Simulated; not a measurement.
# EuGe3Pt: the Hubbard U worked by hand

What arithmetic lies between the response of the shell of EuGe3Pt and its U?

Main program and level: unnamed code; PBE, U by linear response; plane waves, U on orthogonalised atomic orbitals unless named otherwise, collinear spin, no spin–orbit coupling.

### 1. Starting point

It takes space group I4mm (No. 107, tetragonal). The conventional cell has a = 4.463 Å, b = 4.463 Å, c = 10.062 Å, α = 90.00°, β = 90.00°, γ = 90.00°. Nearest to Eu lie 12 Ge at 3.30 to 3.41 Å and 5 Pt at 3.49 to 3.55 Å. Ge has 1 Pt at 2.45 Å and 4 Ge at 2.68 Å and 4 Eu at 3.30 Å nearest. Ge has 2 Pt at 2.49 Å and 6 Ge at 2.68 to 3.16 Å and 4 Eu at 3.31 to 3.41 Å nearest. Nearest to Pt lie 5 Ge at 2.45 to 2.49 Å and 5 Eu at 3.49 to 3.55 Å. Farther neighbours are not listed.

Structure file:

```cif
data_structure
_symmetry_space_group_name_H-M 'P 1'
_symmetry_Int_Tables_number 1
_cell_length_a 5.9392
_cell_length_b 5.9392
_cell_length_c 5.9392
_cell_angle_alpha 135.859
_cell_angle_beta 135.859
_cell_angle_gamma 64.199
_cell_volume 100.23
loop_
_atom_site_label
_atom_site_type_symbol
_atom_site_fract_x
_atom_site_fract_y
_atom_site_fract_z
_atom_site_occupancy
Eu1 Eu 0.00000 0.00000 0.00000 1
Ge2 Ge 0.40450 0.40450 0.00000 1
Ge3 Ge 0.75688 0.25688 0.50000 1
Ge4 Ge 0.25688 0.75688 0.50000 1
Pt5 Pt 0.64751 0.64751 0.00000 1
```

### 2. The response run

input.yaml

```yaml
crystal:
  lattice:
    - [-2.23165, 2.23165, 5.03125]
    - [2.23165, -2.23165, 5.03125]
    - [2.23165, 2.23165, -5.03125]
  atoms:
    - { symbol: Eu, position: [0.0, 0.0, 0.0], spin: 7.6 }
    - { symbol: Ge, position: [0.4045, 0.4045, 0.0] }
    - { symbol: Ge, position: [0.75688, 0.25688, 0.5] }
    - { symbol: Ge, position: [0.25688, 0.75688, 0.5] }
    - { symbol: Pt, position: [0.64751, 0.64751, 0.0] }
magnetization:
  spin_polarized: true
kpoints:
  mp_grid: { grid: [10, 10, 10] }
hamiltonian:
  xc: pbe
  hubbard:
    sites: [{ species: Eu, l: f, u_eff: linear-response }]
    projectors: ortho-atomic
    lr: { qmesh: [2, 2, 2] }
scf:
  occupations: { method: fermi_dirac, width: 0.1 }
output:
  eigenvalues: true
```

The run is started by

```
> dft run input.yaml --threads 4 --pin off --max-ram 8192MiB --backend cpu --events-out ev --progress --plain --runs-dir out
```

Numbers of over 12 decimals in the logs are rounded to 6 here.

The log of the run:

```text
Engine: dft, x86_64-unknown-linux-gnu
Pseudopotentials: kind: paw
Pseudopotential: Eu, paw, valence charge 17, recommended cutoff 420 eV (normal), Eu.paw
Pseudopotential: Ge, paw, valence charge 14, recommended cutoff 420 eV (normal), Ge.paw
Pseudopotential: Pt, paw, valence charge 18, recommended cutoff 420 eV (normal), Pt.paw
Functional definition: PBE
  parameter kappa = 0.804
[...]
k-point 1 ↑: bands = [... 35 lower, 11.2956, 11.3086, 11.4094, 11.4106, 12.0553, 12.0985, 13.1987, 13.4291, ... 8 higher]
  k-point 2 ↑: bands = [... 35 lower, 11.2885, 11.3229, 11.3934, 11.4146, 11.9874, 12.2741, 12.4015, 13.4808, ... 8 higher]
  k-point 101 ↓: bands = [... 35 lower, 15.6162, 15.7984, 15.9511, 16.2660, 16.7502, 16.7502, 17.0317, 17.8820, ... 8 higher]
Occupation matrices written to <dir>
[key lines of the parts left out:]
SCF converged after 15 iterations
Magnetization: 6.9919 μB (41.9960 up, 35.0040 down)
Free energy (F): -34177.326455 eV
Fermi energy:    13.728332 eV
```

The job ended after 10 min (4 threads of Intel Xeon at 2.70GHz, shared host; peak memory 4.6 GiB; 38 min of CPU time).

The cell holds one Eu shell, so at each wavevector the bare response χ₀ and the screened one χ are single numbers (electrons per eV of shift):

| q (fractions) | weight | χ₀ | χ |
| --- | --- | --- | --- |
| 0 0 0 | 0.125 | -0.6115 | -0.1139 |
| 0 0 -0.5 | 0.25 | -1.082 | -0.1206 |
| 0 -0.5 0 | 0.5 | -1.092 | -0.1201 |
| -0.5 -0.5 -0.5 | 0.125 | -1.09 | -0.1199 |

### 3. U from the wavevectors

In the supercell that the mesh stands for, the matrices χ₀ and χ are diagonal in q. The on-site element of χ₀⁻¹ − χ⁻¹ is then the weighted mean of 1/χ₀(q) − 1/χ(q):

| q | 1/χ₀ | 1/χ | difference (eV) | × weight |
| --- | --- | --- | --- | --- |
| 0 0 0 | -1.635 | -8.780 | 7.144 | 0.893 |
| 0 0 -0.5 | -0.924 | -8.292 | 7.368 | 1.842 |
| 0 -0.5 0 | -0.916 | -8.326 | 7.411 | 3.705 |
| -0.5 -0.5 -0.5 | -0.917 | -8.340 | 7.423 | 0.928 |

The sum is U = 7.37 eV.

### 4. Results

```
U by hand                          : 7.37 eV
the program's plain matrix element : 7.37 eV
the U that it reports              : 7.39 eV
```

The hand sum gives 7.37 eV against the program's plain element of 7.37 eV; it reports 7.39 eV, after a correction for the finite mesh. The point q = 0 alone, where all images are shifted together, would give 7.14 eV. Inverting the averaged responses instead, 1/⟨χ₀⟩ − 1/⟨χ⟩ = 7.40 eV, leaves out how a shift on one site moves its neighbours. U belongs to the state on which the response was measured and to the projectors (ortho-atomic); the state printed in the log is the closing SCF at the computed U.

[Logs and program files are shortened in this print: banners, set-up blocks, solver, clock and traceback lines can be left out without a mark of their own.]

[Logs are printed without paths, hosts, clocks, repeated set-up lines and the standing remarks that a program may print on its own settings, such as how far it seeks lower states.]

[Hosts, paths, dates, database ids (printed as entryN), source tags and the programs' standing remarks are cut or masked in the printed files.]

[Where a cell is said to come from a database of computed structures, the database is the Materials Project.]
